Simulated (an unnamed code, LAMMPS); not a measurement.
# Liquid acetonitrile at 293 K (102 atoms): a short ab initio trajectory

How do the atoms of liquid acetonitrile at 293 K (102 atoms) move, and what local order do they keep?

Calculated with the unnamed code; Kohn-Sham DFT, PBE+D4, PAW (set soft_2), plane waves.

## 1. Set-up

The cell holds 102 atoms: 34 C, 17 N and 51 H. Cell: a = 11.382 Å, b = 11.382 Å, c = 11.382 Å, α = 90.0°, β = 90.0°, γ = 90.0°. 17 acetonitrile placed at random, at 0.786 g/cm³; overlaps pushed apart, then 10 ps at 393 K with MMFF94 bonds, angles, torsions, charges and radii (Halgren, J. Comput. Chem. 17, 490 (1996)) in harmonic and 12-6 forms. Snapshot after 20 ps at 293 K and fixed volume.

What the set-up can't give: The network of contacts between molecules at the start is that of the classical potential that made the cell. The density was typed from a rule of thumb and may lie off the real one at this temperature. The Brillouin zone is sampled at Γ only, in a cell whose shortest periodic width is 11 Å.

## 2. How the cell was made

A classical potential supplies the starting structure, since it reaches far longer times than DFT.

This step: classical MD, MMFF94 bonds, angles, torsions, charges and radii (Halgren, J. Comput. Chem. 17, 490 (1996)) in harmonic and 12-6 forms (LAMMPS 22 Jul 2025 - Update 4).

The input, in.lmp:

```
# liquid acetonitrile
units real
atom_style full
boundary p p p
bond_style harmonic
angle_style harmonic
dihedral_style opls
improper_style harmonic
special_bonds lj 0 0 0.5 coul 0 0 0.75
read_data data.lmp
neigh_modify delay 0 every 1 check yes one 4000
comm_modify cutoff 12.0
timestep 0.5
thermo_style custom step time temp pe press density
thermo_modify norm yes
# push overlapping molecules apart
pair_style soft 2.6
pair_coeff * * 0.0
variable a equal ramp(1,60)
fix ad all adapt 1 pair soft a * * v_a
velocity all create 393 515145 mom yes dist gaussian
fix lim all nve/limit 0.03
fix lan all langevin 393 393 50 515146 zero yes
thermo 1000
run 3000 post no
unfix ad
pair_style lj/cut/coul/long 9.0
pair_modify mix arithmetic tail yes
pair_coeff 1 1 0.0678 3.3680   # C
pair_coeff 2 2 0.0678 3.5530   # C
pair_coeff 3 3 0.0721 3.3270   # N
pair_coeff 4 4 0.0216 2.5400   # H
kspace_style pppm 1.0e-4
thermo 100
# [... 16 lines left out ...]
compute msd all msd com yes
thermo 5000
fix md all nvt temp 293 293 100
run 20000 post no
print "== T293: mean square displacement over the hold $(c_msd[4]:%.2f) A^2"
unfix md
uncompute msd
write_dump all custom T293.dump id type xs ys zs modify sort id
```

Started as:

```sh
$ lmp -in in.lmp -log none -nocite
```

Numbers of over 12 decimals in the logs are rounded to 6 here.

Output:

```text
LAMMPS (22 Jul 2025 - Update 4)
Reading data file ...
  orthogonal box = (0 0 0) to (11.38169 11.38169 11.38169)
  102 atoms
  orthogonal box = (0 0 0) to (11.38169 11.38169 11.38169)
  85 bonds
  119 angles
   Step          Time           Temp          PotEng         Press         Density
         0   0              393            0.075534874    3081.978       0.78600014
      1000   500            357.75758      0.93828061     2231.2998      0.78600014
      2000   1000           361.34534      0.84927499     1577.9825      0.78600014
      3000   1500           390.50267      0.93231621     11817.51       0.78600014
PPPM initialization ...
  G vector (1/distance) = 0.28490644
  grid = 6 6 6
  estimated relative force accuracy = 2.7550904e-05
   Step          Time           Temp          PotEng         Press         Density
[... 14 lines left out ...]
      2000   1000           386.44518     -0.5758474     -1616.0834      0.78600014
   Step          Time           Temp          PotEng         Press         Density
      2000   1000           386.44518     -0.5758474     -1616.0834      0.78600014
[... 5 lines left out ...]
   Step          Time           Temp          PotEng         Press         Density
[... 4 lines left out ...]
   Step          Time           Temp          PotEng         Press         Density
[... 2 lines left out ...]
     25000   24000          257.0927      -0.65289935     2013.9409      0.78600014
     30000   29000          293.61148     -0.47575273     1732.4155      0.78600014
     35000   34000          302.06945     -0.6640391      3838.1419      0.78600014
     37000   36000          250.24616     -0.6528511      7992.0553      0.78600014
== T293: mean square displacement over the hold 23.37 A^2
```

The input also reads data.lmp (atoms, bonds and types; not printed here).

## 3. Single point at the start

The forces at the start show how far the geometry lies from a minimum of this functional.

The input, input.yaml:

```yaml
crystal:
  lattice:
    - [11.38169, 0.0, 0.0]
    - [0.0, 11.38169, 0.0]
    - [0.0, 0.0, 11.38169]
  atoms:
    - { symbol: C, position: [0.3204, 0.28391, 0.76625] }
    - { symbol: C, position: [0.40278, 0.32085, 0.67927] }
    - { symbol: "N", position: [0.48435, 0.33634, 0.62266] }
    - { symbol: H, position: [0.34797, 0.21256, 0.82316] }
    - { symbol: H, position: [0.24419, 0.24449, 0.72326] }
    - { symbol: H, position: [0.2892, 0.35673, 0.82285] }
    - { symbol: C, position: [0.95087, 0.595, 0.5615] }
    - { symbol: C, position: [0.0621, 0.55362, 0.61757] }
    - { symbol: "N", position: [0.13486, 0.50208, 0.66725] }
    - { symbol: H, position: [0.8893, 0.52896, 0.53373] }
    - { symbol: H, position: [0.97988, 0.63011, 0.47733] }
    - { symbol: H, position: [0.90098, 0.65824, 0.60885] }
    - { symbol: C, position: [0.23738, 0.72641, 0.86208] }
    - { symbol: C, position: [0.17156, 0.72747, 0.97213] }
    - { symbol: "N", position: [0.11323, 0.73408, 0.05497] }
    - { symbol: H, position: [0.17327, 0.74839, 0.78835] }
    - { symbol: H, position: [0.27999, 0.64448, 0.85564] }
    - { symbol: H, position: [0.30161, 0.79875, 0.85552] }
    - { symbol: C, position: [0.46922, 0.67039, 0.5521] }
    - { symbol: C, position: [0.41514, 0.60039, 0.46078] }
    - { symbol: "N", position: [0.36708, 0.53847, 0.39711] }
    - { symbol: H, position: [0.56378, 0.68021, 0.53774] }
    - { symbol: H, position: [0.45524, 0.62715, 0.64158] }
    - { symbol: H, position: [0.43972, 0.75717, 0.552] }
    - { symbol: C, position: [0.96122, 0.29622, 0.90822] }
    - { symbol: C, position: [0.92013, 0.31704, 0.78654] }
    - { symbol: "N", position: [0.89059, 0.32871, 0.68924] }
    - { symbol: H, position: [0.9797, 0.20274, 0.91841] }
    - { symbol: H, position: [0.89089, 0.31517, 0.97504] }
    - { symbol: H, position: [0.0353, 0.35164, 0.92058] }
    - { symbol: C, position: [0.47702, 0.34782, 0.1926] }
    - { symbol: C, position: [0.49933, 0.29537, 0.07943] }
    - { symbol: "N", position: [0.51591, 0.25858, 0.98559] }
    - { symbol: H, position: [0.39866, 0.31902, 0.2283] }
    - { symbol: H, position: [0.48656, 0.4423, 0.2009] }
    - { symbol: H, position: [0.54055, 0.29248, 0.25204] }
    - { symbol: C, position: [0.21717, 0.08568, 0.07038] }
    - { symbol: C, position: [0.18288, 0.07842, 0.19174] }
    - { symbol: "N", position: [0.16111, 0.07923, 0.28985] }
    - { symbol: H, position: [0.20223, 0.00349, 0.02143] }
    - { symbol: H, position: [0.30882, 0.1052, 0.05755] }
    - { symbol: H, position: [0.16825, 0.15081, 0.02058] }
    - { symbol: C, position: [0.69592, 0.38274, 0.46106] }
    - { symbol: C, position: [0.74045, 0.26876, 0.47426] }
    - { symbol: "N", position: [0.78783, 0.17787, 0.48323] }
    - { symbol: H, position: [0.60345, 0.38511, 0.44586] }
    - { symbol: H, position: [0.73915, 0.43084, 0.38834] }
    - { symbol: H, position: [0.70524, 0.42859, 0.54835] }
    - { symbol: C, position: [0.88342, 0.0818, 0.20999] }
    - { symbol: C, position: [0.83472, 0.19775, 0.19578] }
    - { symbol: "N", position: [0.79948, 0.29119, 0.18473] }
    - { symbol: H, position: [0.91508, 0.06626, 0.30075] }
    - { symbol: H, position: [0.95399, 0.06736, 0.15016] }
    - { symbol: H, position: [0.8153, 0.01633, 0.19837] }
    - { symbol: C, position: [0.63255, 0.08187, 0.76851] }
    - { symbol: C, position: [0.68952, 0.04705, 0.87723] }
    - { symbol: "N", position: [0.73157, 0.02541, 0.96849] }
    - { symbol: H, position: [0.66346, 0.16121, 0.73645] }
    - { symbol: H, position: [0.53738, 0.08214, 0.77839] }
    - { symbol: H, position: [0.65023, 0.0244, 0.69258] }
    - { symbol: C, position: [0.83076, 0.77776, 0.00194] }
    - { symbol: C, position: [0.79919, 0.77309, 0.87622] }
    - { symbol: "N", position: [0.78374, 0.77312, 0.77348] }
    - { symbol: H, position: [0.87034, 0.86113, 0.03267] }
    - { symbol: H, position: [0.90135, 0.71306, 0.02063] }
    - { symbol: H, position: [0.75467, 0.75574, 0.05877] }
    - { symbol: C, position: [0.93578, 0.97365, 0.61907] }
    - { symbol: C, position: [0.01205, 0.99291, 0.7195] }
    - { symbol: "N", position: [0.0755, 0.01292, 0.8001] }
    - { symbol: H, position: [0.95377, 0.8926, 0.57422] }
    - { symbol: H, position: [0.94227, 0.05043, 0.56203] }
    - { symbol: H, position: [0.84298, 0.97978, 0.64354] }
    - { symbol: C, position: [0.47623, 0.11052, 0.40423] }
    - { symbol: C, position: [0.47976, 0.99572, 0.35091] }
    - { symbol: "N", position: [0.47813, 0.90266, 0.31524] }
    - { symbol: H, position: [0.48132, 0.10419, 0.49649] }
    - { symbol: H, position: [0.41193, 0.17072, 0.38289] }
    - { symbol: H, position: [0.55399, 0.15733, 0.38835] }
    [... 18 atom lines left out ...]
    - { symbol: C, position: [0.64675, 0.45068, 0.82202] }
    - { symbol: C, position: [0.56741, 0.53464, 0.87509] }
    - { symbol: "N", position: [0.51746, 0.61284, 0.91708] }
    - { symbol: H, position: [0.72209, 0.46036, 0.87588] }
    - { symbol: H, position: [0.67582, 0.47738, 0.73605] }
    - { symbol: H, position: [0.62453, 0.35574, 0.81378] }
kpoints:
  mp_grid: { grid: [1, 1, 1] }
hamiltonian:
  xc: pbe
  dispersion: d4
scf:
  occupations: { method: fermi_dirac, width: 0.05 }
output:
  forces: true
```

Started as:

```sh
$ dft run input.yaml --threads 4 --pin off --max-ram 8192MiB --backend cpu --events-out ev --progress --plain --runs-dir out
```

Output:

```text
Engine: dft, aarch64-unknown-linux-gnu
Pseudopotentials: kind: paw
Pseudopotential: C, paw, valence charge 4, recommended cutoff 420 eV (normal), C.paw
Pseudopotential: N, paw, valence charge 5, recommended cutoff 420 eV (normal), N.paw
Pseudopotential: H, paw, valence charge 1, recommended cutoff 420 eV (normal), H.paw
[... 5 lines on functional and potentials left out ...]
Crystal: 102 atoms, lattice volume = 1474.417 Å³
Basis set: ecut = 420 eV, 28671 PW (Γ), exchange–correlation on 160×160×160 points (8 copies of the dense FFT grid, shifted against one another)
Bands: 238, of which v1, the nominal top of the filled ones, is band 136 counted from 1 (135 counted from 0)
Symmetry: 1 space group operations
Space group: P1 (ITA 1), of the structure as read, at distance tolerance 1.1e-4 Å
k-points: 1
[... 7 lines on functional and potentials left out ...]
Initial density: superposition of atomic densities (neutral atoms: chi_scale 0, normalization atom), corrected by the library's trained network
Initial wavefunctions: pseudopotential atomic-orbital guess
Functional: x = pbe(κ = 0.804, μ = 0.219515), c = pbe(β = 0.066725)
SCF iter   1: F=—  HF=-15869.528242 eV  |F-HF|=—  |Δ(HF+E_count)|=         —  Δρ=3.21e-3  dr2=2.09e-1  ethr=1.77e-3  ⟨swp⟩=6.0  Hψ=1082  notcnv=0  defer=31
preconditioner: auto → Resta (q_TF=auto, 2.058 Å⁻¹)  ε∞=2.3  [insulator: Δε(μ)=6.208 eV  Ē_g=14.187 eV  σ=0.050 eV  W_gap=1.00  n_scr=202 (ndim 8)  ℏωp=15.9 eV  f_vac=0.277  D(μ)=0.00/eV (n_scr^D=0)  ε∞_Penn≈2.3]
SCF iter   2: F=—  HF=-15869.566574 eV  |F-HF|=—  |Δ(HF+E_count)|=   3.83e-2  Δρ=1.92e-3  dr2=6.83e-2  ethr=7.67e-5  ⟨swp⟩=2.0  Hψ=415  notcnv=0  defer=96
SCF iter   3: F=—  HF=-15869.574116 eV  |F-HF|=—  |Δ(HF+E_count)|=   7.54e-3  Δρ=9.91e-4  dr2=2.54e-2  ethr=2.51e-5  ⟨swp⟩=2.0  Hψ=282  notcnv=0  defer=16
automatic band count: iteration 3 solves 158 bands in place of 238: the levels show a gap, and the empty bands left out lie too high to hold charge; the band table lists the bands solved (type scf.n_extra_bands for more)
SCF iter   4: F=—  HF=-15869.575678 eV  |F-HF|=—  |Δ(HF+E_count)|=   1.56e-3  Δρ=2.84e-4  dr2=1.92e-3  ethr=9.34e-6  ⟨swp⟩=2.0  Hψ=283  notcnv=0  defer=16
SCF iter   5: F=—  HF=-15869.575289 eV  |F-HF|=—  |Δ(HF+E_count)|=   3.89e-4  Δρ=2.10e-4  dr2=8.47e-4  ethr=7.06e-7  ⟨swp⟩=2.0  Hψ=308  notcnv=0  defer=16
SCF iter   6: F=—  HF=-15869.575130 eV  |F-HF|=—  |Δ(HF+E_count)|=   1.58e-4  Δρ=9.53e-5  dr2=1.57e-4  ethr=3.12e-7  ⟨swp⟩=2.0  Hψ=275  notcnv=0  defer=16
SCF iter   7: F=—  HF=-15869.575101 eV  |F-HF|=—  |Δ(HF+E_count)|=   2.96e-5  Δρ=2.47e-5  dr2=1.06e-5  ethr=5.76e-8  ⟨swp⟩=2.0  Hψ=275  notcnv=0  defer=16
SCF iter   8: F=—  HF=-15869.575290 eV  |F-HF|=—  |Δ(HF+E_count)|=   1.90e-4  Δρ=1.82e-5  dr2=6.23e-6  ethr=3.91e-9  ⟨swp⟩=2.0  Hψ=276  notcnv=0  defer=16
SCF iter   9: F=—  HF=-15869.575289 eV  |F-HF|=—  |Δ(HF+E_count)|=   1.20e-6  Δρ=4.41e-6  dr2=3.14e-7  ethr=2.29e-9  ⟨swp⟩=2.0  Hψ=272  notcnv=0  defer=16
SCF iter  10: F=-15869.575289 eV  HF=-15869.575289 eV  |F-HF|=2.47e-8  |Δ(HF+E_count)|=   8.38e-8  Δρ=1.86e-6  dr2=6.15e-8  ethr=3.68e-11  ⟨swp⟩=4.0  Hψ=538  notcnv=0
SCF 1 converged in 10 iterations: F = -15869.575289 eV  dr2 = 6.15e-8
  greatest PAW one-centre occupation: 0.845 electrons in one spin orbital (limit 2), on the N atom at site 92 (counted from 0), in its partial waves of l = 0
SCF converged after 10 iterations
Free energy (F): -15869.575289 eV
Harris-Foulkes:  -15869.575289 eV  (|F-HF|=2.47e-8)
Internal energy: -15869.575289 eV  (E = F + TS)
E sigma→0 (E₀):  -15869.575289 eV
Fermi energy:    -0.594390 eV
--- Per-component energies (eV) ---
  E_band       = -2395.792141
  E_kinetic    = 5913.064148
  E_local      = -18042.986262  (includes V_loc(G=0)·N_el)
  E_nonlocal   = 1840.134778
  E_hartree    = 6164.005436
  E_xc         = -3061.730723
  E_vxc        = -3836.168590  (∫ρ·V_xc dr)
  E_paw        = -5574.516124  (= ΣΔE_a)
  E_vpaw       = -597.779224  (= ΣTr[D̂ρ^β])
  E_aug_tail   = -0.067543  (compensation charges beyond the density's cutoff)
  E_ewald      = -3103.386024
  E_disp       = -4.092975  (pairwise vdW)
  E_smearing   = -0.000000  (= −TS)
  E_closure    = -0.000000  (closes the sum)
  Σ components = -15869.575289   (vs F -15869.575289, Δ=0.00e0)
--- Forces (eV/Å), atoms counted from 1 ---
  atom   1  C     -1.68010868     0.16502330     0.36343866
  atom   2  C     -0.64715850    -0.86928949     1.71622852
  atom   3  N      1.44657118     0.59191330    -1.63346442
  atom   4  H      0.89191382    -0.06120471     0.16040187
  atom   5  H     -0.44535652     0.26591233    -0.23669616
  atom   6  H      0.13054669    -0.18889221    -0.34424378
  atom   7  C      2.09874150    -0.19239862    -0.83572858
  atom   8  C     -2.08264205    -0.60170779     0.17401974
  atom   9  N      0.49405587     0.37469470    -0.10391587
  atom  10  H     -0.04423239    -1.09890408     0.34402681
  atom  11  H     -0.15851905     0.71090600    -0.22824194
  atom  12  H     -0.19354941     0.94320715     0.77218711
  atom  13  C     -1.51872157     1.87429868    -0.39399566
  atom  14  C      0.48220618     0.52535392    -0.95189822
[...]
atom 101  H     -0.07322063     0.48452629    -0.65350268
  atom 102  H     -0.40008114     0.82189554     0.51517882
  max |Σ_I F_I| component: 1.15e-4 eV/Å
```

Elapsed: 6.9 s, on 4 threads of Arm Neoverse V2, shared host; peak memory 1.3 GiB; 26 s of CPU time.

The run gave:

| Item | Value |
| --- | --- |
| free energy | -15869.5753 eV |
| free energy per atom | -155.5841 eV/atom |
| SCF cycles | 10 |
| r.m.s. force component | 0.9683 eV/Å |
| longest force | 5.016 eV/Å |
| Fermi energy | -0.5944 eV |

The r.m.s. force component of 0.97 eV/Å sets the starting point.

Neighbours are counted within 1.34 Å (H-C), 1.85 Å (C-C), 1.62 Å (C-N).

Length of the force by element and coordination:

```
element  coordination  atoms  mean length of the force (eV/Å)  spread  least  most
      C           all     34                             1.95   0.923  0.653  5.02
      C             2     17                             1.99    1.09  0.653  5.02
      C             4     17                             1.91   0.716  0.685  3.74
      H           all     51                            0.972   0.606  0.286  2.63
      N           all     17                             1.56    1.08  0.283  4.20
```

(Continued in part 2 of 3.)

[Logs are printed without paths, hosts, clocks, repeated set-up lines and the standing remarks that a program may print on its own settings, such as how far it seeks lower states.]

[Hosts, paths, dates, database ids (printed as entryN), source tags and the programs' standing remarks are cut or masked in the printed files.]

[The MMFF94 radii named for the starting cell were scaled by 0.96; in molecules described by MMFF94, hydrogen bound to N, O or S took a small fixed 12-6 site in their place.]
